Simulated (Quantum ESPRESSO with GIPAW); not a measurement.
## MgO: from the crystal structure to its NMR spectrum

Wanted: NMR shieldings for each site of MgO.

Main program and level: Quantum ESPRESSO with GIPAW 8.0dev (patched build); DFT, PBEsol, plane-wave PAW (pslibrary 1.0.0 recipes), scalar-relativistic, GIPAW; a patched development version of the program.

## 1. Starting point

It takes space group Pm-3n (No. 223, cubic). Conventional cell: a = 5.641 Å, b = 5.641 Å, c = 5.641 Å, α = 90.00°, β = 90.00°, γ = 90.00°. Nearest to Mg lie 4 O at 1.99 Å. Nearest to O lie 4 Mg at 1.99 Å. Farther neighbours and most contacts between anions are not listed.

The cell is a computed entry of the Materials Project; it need not be the form that is stable at ambient conditions.

A relaxation of the atoms beforehand (Quantum ESPRESSO with GIPAW) moved none by more than 0.003 Å.

## 2. Ground state

First the ground state. The response equations take the occupied wavefunctions as exact, so conv_thr is set much tighter than for an energy. No empty states are asked for: the response is solved without them. The mesh has a spacing of 0.28 Å⁻¹ at most. The PAW files were made with ld1.x from the pslibrary 1.0.0 recipes, with GIPAW reconstruction switched on.

The input, scf.in:

```
&control
  calculation = 'scf'
  prefix = 'x'
  outdir = './tmp/'
  pseudo_dir = './'
/
&system
  ibrav = 0
  nat = 12
  ntyp = 2
  ecutwfc = 65
  ecutrho = 390
  nbnd = 48
/
&electrons
  conv_thr = 1.0d-10
  mixing_beta = 0.7
  electron_maxstep = 100
/
ATOMIC_SPECIES
  Mg 24.305 Mg.pbesol-spnl-kjpaw_psl.1.0.0-gipaw.UPF
  O 15.999 O.pbesol-n-kjpaw_psl.1.0.0-gipaw.UPF
CELL_PARAMETERS angstrom
  5.64057800 0.00000000 0.00000000
  0.00000000 5.64057800 0.00000000
  0.00000000 0.00000000 5.64057800
ATOMIC_POSITIONS crystal
  Mg 0.50000000 0.25000000 0.00000000
  Mg 0.00000000 0.50000000 0.75000000
  Mg 0.75000000 0.00000000 0.50000000
  Mg 0.50000000 0.75000000 0.00000000
  Mg 0.00000000 0.50000000 0.25000000
  Mg 0.25000000 0.00000000 0.50000000
  O 0.00000000 0.25000000 0.50000000
  O 0.50000000 0.00000000 0.75000000
  O 0.75000000 0.50000000 0.00000000
  O 0.00000000 0.75000000 0.50000000
  O 0.50000000 0.00000000 0.25000000
  O 0.25000000 0.50000000 0.00000000
K_POINTS automatic
  4 4 4 0 0 0
```

Launch:

```sh
> mpirun -np 4 pw.x -nk 4 -in scf.in > scf.out
```

Log:

```text
using ibrav=0 with symmetry is DISCOURAGED, use correct ibrav instead

     bravais-lattice index     =            0
     lattice parameter (alat)  =      10.6591  a.u.
     unit-cell volume          =    1211.0649 (a.u.)^3
     number of atoms/cell      =           12
     number of atomic types    =            2
     number of electrons       =        96.00
     number of Kohn-Sham states=           48
     kinetic-energy cutoff     =      65.0000  Ry
     charge density cutoff     =     390.0000  Ry
     scf convergence threshold =      1.0E-10
     mixing beta               =       0.7000
     number of iterations used =            8  plain     mixing
     Exchange-correlation= SLA-PW-PSX-PSC
                           (   1   4  10   8   0   0   0)
[...]
Mg               10.00    24.30500     Mg( 1.00)
     O                 6.00    15.99900     O ( 1.00)

     48 Sym. Ops., with inversion, found (24 have fractional translation)
[...]
number of k points=    10
[...]
Dense  grid:   157563 G-vectors     FFT dimensions: (  72,  72,  72)

     Smooth grid:    85735 G-vectors     FFT dimensions: (  60,  60,  60)

     Check: negative core charge=   -0.000019

     Initial potential from superposition of free atoms

     starting charge      95.9945, renormalised to      96.0000
     Starting wfcs are   54 randomized atomic wfcs

     Self-consistent Calculation

     iteration #  1     ecut=    65.00 Ry     beta= 0.70
     Davidson diagonalization with overlap
     ethr =  1.00E-02,  avg # of iterations =  1.1

     total energy              =   -1088.48325587 Ry
     estimated scf accuracy    <       4.87887901 Ry

     iteration #  2     ecut=    65.00 Ry     beta= 0.70
     Davidson diagonalization with overlap
     ethr =  5.08E-03,  avg # of iterations =  4.8

     total energy              =   -1090.30596163 Ry
     estimated scf accuracy    <       7.57832895 Ry

     iteration #  3     ecut=    65.00 Ry     beta= 0.70
     Davidson diagonalization with overlap
     ethr =  5.08E-03,  avg # of iterations =  2.0

     total energy              =   -1089.89958714 Ry
     estimated scf accuracy    <       1.45101362 Ry

[...]
total energy              =   -1091.48393409 Ry
[...]
iteration # 40     ecut=    65.00 Ry     beta= 0.70
     Davidson diagonalization with overlap
     ethr =  2.43E-13,  avg # of iterations =  1.9

     total energy              =   -1091.48393409 Ry
     estimated scf accuracy    <          1.4E-10 Ry

     iteration # 41     ecut=    65.00 Ry     beta= 0.70
     Davidson diagonalization with overlap
     ethr =  1.48E-13,  avg # of iterations =  2.0

     End of self-consistent calculation
     [one-electron energies left out]

!    total energy              =   -1091.48393409 Ry
     total all-electron energy =     -3300.364089 Ry
     estimated scf accuracy    <          4.7E-11 Ry

     The total energy is the sum of the following terms:
     one-electron contribution =    -800.15825503 Ry
     hartree contribution      =     414.53768831 Ry
     xc contribution           =    -148.82008122 Ry
     ewald contribution        =    -415.88075789 Ry
     one-center paw contrib.   =    -141.16252826 Ry

     convergence has been achieved in  41 iterations
[...]
JOB DONE.
```

Run time: 2.7 min. Hardware: 4 MPI ranks of Arm Neoverse V1, shared host; peak memory 0.85 GiB.

It converged in 41 cycles to an estimated accuracy of 5e-11 Ry, on 10 irreducible k-points.

## 3. Shieldings

The job finds the current that a weak uniform field induces (applied as a long wave, q_gipaw) and the field that this current makes at each nucleus. On atoms with p or d valence electrons much of the paramagnetic part arises close to the nucleus, where the PAW partial waves rebuild the true states. pawproj makes the reconstruction use the PAW data sets' own projectors.

The input, nmr.in:

```
&inputgipaw
  job = 'nmr'
  prefix = 'x'
  tmp_dir = './tmp/'
  restart_mode = 'from_scratch'
  verbosity = 'low'
  q_gipaw = 0.01
  spline_ps = .true.
  conv_threshold = 1.0d-11
  use_nmr_macroscopic_shape = .false.
  pawproj(1) = .true.
  pawproj(2) = .true.
/
```

Launch:

```sh
> mpirun -np 4 gipaw.x -in nmr.in > nmr.out
```

Log:

```text
[banner, memory and clock lines left out]
[a note of our patched build left out]

     Parallelizing q-star over 1 images

     IMPORTANT: XC functional enforced from input :
     Exchange-correlation= PBESOL
                           (   1   4  10   8   0   0   0)
     Any further DFT definition will be discarded
     Please, verify this is what you really want

     Check: negative core charge=   -0.000019
[...]
alpha_pv=    143.2671 eV

     spline_ps is .false., expect some extrapolation errors

     q-space interpolation up to    78.00 Rydberg

     GIPAW job: nmr
     NMR macroscopic correction: no
[...]
Computing the magnetic susceptibility     isolve=0    ethr=  0.1000E-10
     Starting from scratch
     k-point #    1 of    10      pool #  1    cpu time:       0.7
[...]
End of magnetic susceptibility calculation

     f-sum rule (1st term):
           -71.0881          0.0000          0.0000
             0.0000        -71.0881          0.0000
             0.0000          0.0000        -71.0881

     f-sum rule (2nd term):
            -1.8608          0.0000          0.0000
             0.0000         -1.8608          0.0000
             0.0000          0.0000         -1.8608

     f-sum rule (should be   -72.9443):
           -72.9489          0.0000          0.0000
             0.0000        -72.9489          0.0000
             0.0000          0.0000        -72.9489

[... susceptibilities left out ...]
     Contributions to the NMR chemical shifts: -------------------------------

     Macroscopic shape contribution in ppm:                    0.00
             0.0000          0.0000          0.0000
             0.0000          0.0000          0.0000
             0.0000          0.0000          0.0000

     Core contribution in ppm:

     Atom  1  Mg  pos: (  0.500000  0.250000  0.000000)  core sigma:         412.20
     Atom  2  Mg  pos: (  0.000000  0.500000  0.750000)  core sigma:         412.20
     Atom  3  Mg  pos: (  0.750000  0.000000  0.500000)  core sigma:         412.20
     Atom  4  Mg  pos: (  0.500000  0.750000  0.000000)  core sigma:         412.20
     Atom  5  Mg  pos: (  0.000000  0.500000  0.250000)  core sigma:         412.20
     Atom  6  Mg  pos: (  0.250000  0.000000  0.500000)  core sigma:         412.20
     Atom  7  O   pos: (  0.000000  0.250000  0.500000)  core sigma:         270.50
     Atom  8  O   pos: (  0.500000  0.000000  0.750000)  core sigma:         270.50
     Atom  9  O   pos: (  0.750000  0.500000  0.000000)  core sigma:         270.50
     Atom 10  O   pos: (  0.000000  0.750000  0.500000)  core sigma:         270.50
     Atom 11  O   pos: (  0.500000  0.000000  0.250000)  core sigma:         270.50
     Atom 12  O   pos: (  0.250000  0.500000  0.000000)  core sigma:         270.50

     Bare contribution in ppm:

     Atom  1  Mg  pos: (  0.500000  0.250000  0.000000)  bare sigma:          94.46
[...]
Atom  2  Mg  pos: (  0.000000  0.500000  0.750000)  bare sigma:          94.46
[...]
Atom  3  Mg  pos: (  0.750000  0.000000  0.500000)  bare sigma:          94.46
[...]
Atom  4  Mg  pos: (  0.500000  0.750000  0.000000)  bare sigma:          94.46
[...]
Atom  5  Mg  pos: (  0.000000  0.500000  0.250000)  bare sigma:          94.46
[...]
Atom  6  Mg  pos: (  0.250000  0.000000  0.500000)  bare sigma:          94.46
[...]
Atom  7  O   pos: (  0.000000  0.250000  0.500000)  bare sigma:          63.58
[...]
Atom  8  O   pos: (  0.500000  0.000000  0.750000)  bare sigma:          63.58
[...]
Atom  9  O   pos: (  0.750000  0.500000  0.000000)  bare sigma:          63.58
[...]
Atom 10  O   pos: (  0.000000  0.750000  0.500000)  bare sigma:          63.58
[...]
Atom 11  O   pos: (  0.500000  0.000000  0.250000)  bare sigma:          63.58
[...]
Atom 12  O   pos: (  0.250000  0.500000  0.000000)  bare sigma:          63.58
[...]
Diamagnetic contribution in ppm:

     Atom  1  Mg  pos: (  0.500000  0.250000  0.000000)  dia sigma:         167.74
[...]
Atom  2  Mg  pos: (  0.000000  0.500000  0.750000)  dia sigma:         167.74
[...]
Atom  3  Mg  pos: (  0.750000  0.000000  0.500000)  dia sigma:         167.74
[...]
Atom  4  Mg  pos: (  0.500000  0.750000  0.000000)  dia sigma:         167.74
[...]
Atom  5  Mg  pos: (  0.000000  0.500000  0.250000)  dia sigma:         167.74
[...]
Atom  6  Mg  pos: (  0.250000  0.000000  0.500000)  dia sigma:         167.74
[...]
Atom  7  O   pos: (  0.000000  0.250000  0.500000)  dia sigma:          17.70
[...]
Atom  8  O   pos: (  0.500000  0.000000  0.750000)  dia sigma:          17.70
[...]
Atom  9  O   pos: (  0.750000  0.500000  0.000000)  dia sigma:          17.70
[...]
Atom 10  O   pos: (  0.000000  0.750000  0.500000)  dia sigma:          17.70
[...]
Atom 11  O   pos: (  0.500000  0.000000  0.250000)  dia sigma:          17.70
[...]
Atom 12  O   pos: (  0.250000  0.500000  0.000000)  dia sigma:          17.70
[...]
Paramagnetic contribution in ppm:

     Atom  1  Mg  pos: (  0.500000  0.250000  0.000000)  para sigma:         198.70
[...]
Atom  2  Mg  pos: (  0.000000  0.500000  0.750000)  para sigma:         198.70
[...]
Atom  3  Mg  pos: (  0.750000  0.000000  0.500000)  para sigma:         198.70
[...]
Atom  4  Mg  pos: (  0.500000  0.750000  0.000000)  para sigma:         198.70
[...]
Atom  5  Mg  pos: (  0.000000  0.500000  0.250000)  para sigma:         198.70
[...]
Atom  6  Mg  pos: (  0.250000  0.000000  0.500000)  para sigma:         198.70
[...]
Atom  7  O   pos: (  0.000000  0.250000  0.500000)  para sigma:          92.22
[...]
Atom  8  O   pos: (  0.500000  0.000000  0.750000)  para sigma:          92.22
[...]
Atom  9  O   pos: (  0.750000  0.500000  0.000000)  para sigma:          92.22
[...]
Atom 10  O   pos: (  0.000000  0.750000  0.500000)  para sigma:          92.22
[...]
Atom 11  O   pos: (  0.500000  0.000000  0.250000)  para sigma:          92.22
[...]
Atom 12  O   pos: (  0.250000  0.500000  0.000000)  para sigma:          92.22
[...]
Paramagnetic US occ-occ contribution in ppm:

     Atom  1  Mg  pos: (  0.500000  0.250000  0.000000)  para_oo sigma:          -1.41
[...]
Atom  2  Mg  pos: (  0.000000  0.500000  0.750000)  para_oo sigma:          -1.41
[...]
Atom  3  Mg  pos: (  0.750000  0.000000  0.500000)  para_oo sigma:          -1.41
[...]
Atom  4  Mg  pos: (  0.500000  0.750000  0.000000)  para_oo sigma:          -1.41
[...]
Atom  5  Mg  pos: (  0.000000  0.500000  0.250000)  para_oo sigma:          -1.41
[...]
Atom  6  Mg  pos: (  0.250000  0.000000  0.500000)  para_oo sigma:          -1.41
[...]
Atom  7  O   pos: (  0.000000  0.250000  0.500000)  para_oo sigma:          -2.92
[...]
Atom  8  O   pos: (  0.500000  0.000000  0.750000)  para_oo sigma:          -2.92
[...]
Atom  9  O   pos: (  0.750000  0.500000  0.000000)  para_oo sigma:          -2.92
[...]
Atom 10  O   pos: (  0.000000  0.750000  0.500000)  para_oo sigma:          -2.92
[...]
Atom 11  O   pos: (  0.500000  0.000000  0.250000)  para_oo sigma:          -2.92
[...]
Atom 12  O   pos: (  0.250000  0.500000  0.000000)  para_oo sigma:          -2.92
[...]
Paramagnetic US L_R Q_R contribution in ppm:

     Atom  1  Mg  pos: (  0.500000  0.250000  0.000000)  para_lq sigma:        -366.41
[...]
Atom  2  Mg  pos: (  0.000000  0.500000  0.750000)  para_lq sigma:        -366.41
[...]
Atom  3  Mg  pos: (  0.750000  0.000000  0.500000)  para_lq sigma:        -366.41
[...]
Atom  4  Mg  pos: (  0.500000  0.750000  0.000000)  para_lq sigma:        -366.41
[...]
Atom  5  Mg  pos: (  0.000000  0.500000  0.250000)  para_lq sigma:        -366.41
[...]
Atom  6  Mg  pos: (  0.250000  0.000000  0.500000)  para_lq sigma:        -366.41
[...]
Atom  7  O   pos: (  0.000000  0.250000  0.500000)  para_lq sigma:        -217.20
[...]
Atom  8  O   pos: (  0.500000  0.000000  0.750000)  para_lq sigma:        -217.20
[...]
Atom  9  O   pos: (  0.750000  0.500000  0.000000)  para_lq sigma:        -217.20
[...]
Atom 10  O   pos: (  0.000000  0.750000  0.500000)  para_lq sigma:        -217.20
[...]
Atom 11  O   pos: (  0.500000  0.000000  0.250000)  para_lq sigma:        -217.20
[...]
Atom 12  O   pos: (  0.250000  0.500000  0.000000)  para_lq sigma:        -217.20
[...]
Total NMR chemical shifts in ppm: ---------------------------------------
     (adopting the Simpson convention for anisotropy and asymmetry)-----------

     Atom  1  Mg  pos: (  0.500000  0.250000  0.000000)  Total sigma:         505.28
           492.6443         -0.0000          0.0000
             0.0000        530.5618         -0.0000
             0.0000          0.0000        492.6443

     Mg      1    anisotropy:     37.92    eta:    0.0000
[...]
Atom  2  Mg  pos: (  0.000000  0.500000  0.750000)  Total sigma:         505.28
[... its tensor is left out ...]
     Atom  3  Mg  pos: (  0.750000  0.000000  0.500000)  Total sigma:         505.28
[... its tensor is left out ...]
     Atom  4  Mg  pos: (  0.500000  0.750000  0.000000)  Total sigma:         505.28
[... its tensor is left out ...]
     Atom  5  Mg  pos: (  0.000000  0.500000  0.250000)  Total sigma:         505.28
[... its tensor is left out ...]
     Atom  6  Mg  pos: (  0.250000  0.000000  0.500000)  Total sigma:         505.28
[... its tensor is left out ...]
     Atom  7  O   pos: (  0.000000  0.250000  0.500000)  Total sigma:         223.88
           203.4115          0.0000          0.0000
            -0.0000        264.8251         -0.0000
            -0.0000          0.0000        203.4115

     O       7    anisotropy:     61.41    eta:    0.0000
[...]
Atom  8  O   pos: (  0.500000  0.000000  0.750000)  Total sigma:         223.88
[... its tensor is left out ...]
     Atom  9  O   pos: (  0.750000  0.500000  0.000000)  Total sigma:         223.88
[... its tensor is left out ...]
     Atom 10  O   pos: (  0.000000  0.750000  0.500000)  Total sigma:         223.88
[... its tensor is left out ...]
     Atom 11  O   pos: (  0.500000  0.000000  0.250000)  Total sigma:         223.88
[... its tensor is left out ...]
     Atom 12  O   pos: (  0.250000  0.500000  0.000000)  Total sigma:         223.88
[... its tensor is left out ...]
```

Run time: 22 min. Hardware: 4 MPI ranks; peak memory 0.58 GiB.

The f-sum rule is met to 0.0046 of 72.9 (0.006 %). Converged shieldings require that this miss be small, but a small miss does not prove them.

From the symmetric part of each tensor, with principal values σ11 ≤ σ22 ≤ σ33: σ_iso is their mean, the span is σ33 − σ11 and the skew 3(σ_iso − σ22)/span. (gipaw.x prints an anisotropy in another convention.)

| site | atom no. | atoms in cell | σ_iso (ppm) | span (ppm) | skew |
| --- | --- | --- | --- | --- | --- |
| Mg | 1 | 6 | 505.3 | 37.9 | 1.00 |
| O | 7 | 6 | 223.9 | 61.4 | 1.00 |

The macroscopic shape term is switched off. For a spherical sample the valence susceptibility of this run would add about 8 ppm to every site, a rough estimate, since the susceptibility converges slowly and lacks part of the PAW terms. Differences within the crystal don't depend on it, but shieldings of different compounds can't be compared to better than a few ppm without it.

An axis of order three or more runs through Mg and O, so two principal values coincide and the skew is ±1. In this run the largest span is that of O (site symmetry -4m2), with principal values 203.4, 203.4 and 264.8 ppm.

17O and 25Mg also have a quadrupolar coupling here. It is not given: on PAW files the efg job of this gipaw.x leaves out the augmentation charge of neighbouring atoms and can miss by tens of per cent.

## 4. Sites, surroundings and shifts

A shielding is counted from the bare nucleus and a shift from a reference compound, with the opposite sign. A fitted line does better than one reference, as its slope takes up part of the functional's error.

To turn shieldings into shifts, lines fitted to measured solids are used. 17O: δ = (256.2 − σ) / 1.079, zero at liquid water, fitted to 4 measured values, from Al2O3, Li2H2SO5 and SiO2, with a scatter of 4.3 ppm r.m.s. (this compound left out) (BaO, BaTiO3, CaO and SrO fall off this line, as semilocal functionals put their cations' empty d or f shells too low, and are left out), with σ taken with the shape term of a sphere (8.0 ppm here). Kinds of site that fitted badly were split off after the misses were seen, so the scatter is that of the points kept.

Covalently bonded atoms count as neighbours within 1.18 times the sum of their radii. Otherwise a cation's neighbours lie within 1.2 times its shortest bond (1.3 for large cations, each anion's radius taken off where they differ), and an anion's are the cations that count it.

| site | atom no. | atoms in cell | surroundings | bonds (Å) | δ_iso (ppm) |
| --- | --- | --- | --- | --- | --- |
| Mg | 1 | 6 | MgO4 | 1.994 | - |
| O | 7 | 6 | bound to Mg4 | 1.994 | 22.5 |

## 5. What came out

```json
{
  "17O shift": "22.5 ppm",
  "25Mg shielding without shape term": "505.3 ppm"
}
```

In words: 17O has one site (bound to Mg4), with isotropic shift 22.5 ppm. No sound run at another cutoff or mesh is at hand, so convergence rests on the f-sum rule and on experience with these files. This build of gipaw.x prints that it is not audited and that its numbers are no references by themselves. It also reports spline_ps as false although the input sets it; why was not traced. pw.x warned of eigenvalues not converged in some cycles of 1 ground-state run, which then met the threshold.

[Banner, clock, file and message-heading lines were taken out of the pw.x and gipaw.x logs.]

[Logs are printed without paths, hosts, clocks, repeated set-up lines and the standing remarks that a program may print on its own settings, such as how far it seeks lower states.]

[Hosts, paths, dates, database ids (printed as entryN), source tags and the programs' standing remarks are cut or masked in the printed files.]

[Where no reference line passes its bar on scatter, no shift is given, so a measured shift of this compound may stand uncompared.]
